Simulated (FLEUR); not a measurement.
# Calculated records

## LaCrAsO: parallel and opposed starts

Symmetry: P4/nmm, No. 129, tetragonal system. Conventional cell: a = 4.041 Å, b = 4.041 Å, c = 8.986 Å, α = 90.00°, β = 90.00°, γ = 90.00°. La has 4 O at 2.36 Å nearest. Cr has 4 As at 2.49 Å nearest. Nearest to As lie 4 Cr at 2.49 Å. Nearest to O lie 4 La at 2.36 Å. Farther neighbours and most contacts between anions are not listed.

```yaml
method: PBE; all-electron FLAPW, Dirac cores, scalar-relativistic bands
program: FLEUR MaX-R8.1
settings_of_one_run: kmax 3.82 1/bohr, gmax 11.5 1/bohr, muffin tin radii La: 2.78, Cr: 2.3, As: 2.3, O: 1.57 bohr, lmax La: [10, 8], Cr: [8, 6], As: [8, 6], O: [6, 4], hist occupations, smearing width 0.05 eV, mixer Anderson, mixing 0.05, max iterations 90, stop 2.00e-5 me/bohr³, collinear spin, 8×8×4 k-mesh, mesh matched on, starting moments 0 0 2.5 -2.5 0 0 0 0 μB
cost: 3 runs, 26 min in all on 4 MPI ranks of Arm Neoverse V1, shared host (the runs of this entry)
notes: This is the lowest of 3 finished starts, no proof of the ground state.
lowest_state_found: antiferromagnetic (initial antiferro +-)
largest_site_spin_moment: 2.58 μB
next_finished_state: ferromagnetic, with opposed induced moments, 137 meV a seeded atom higher
energy_gained_by_spin_polarisation: 445 meV a seeded atom
```

The lowest state found is antiferromagnetic, reached from the start antiferro +-, with moments up to 2.58 μB. The next finished state costs 137 meV a seeded atom.

[Logs and program files are shortened in this print: banners, set-up blocks, solver, clock and traceback lines can be left out without a mark of their own.]

[Logs are printed without paths, hosts, clocks, repeated set-up lines and the standing remarks that a program may print on its own settings, such as how far it seeks lower states.]

[Hosts, paths, dates, database ids (printed as entryN), source tags and the programs' standing remarks are cut or masked in the printed files.]

[Where a cell is said to come from a database of computed structures, the database is the Materials Project.]
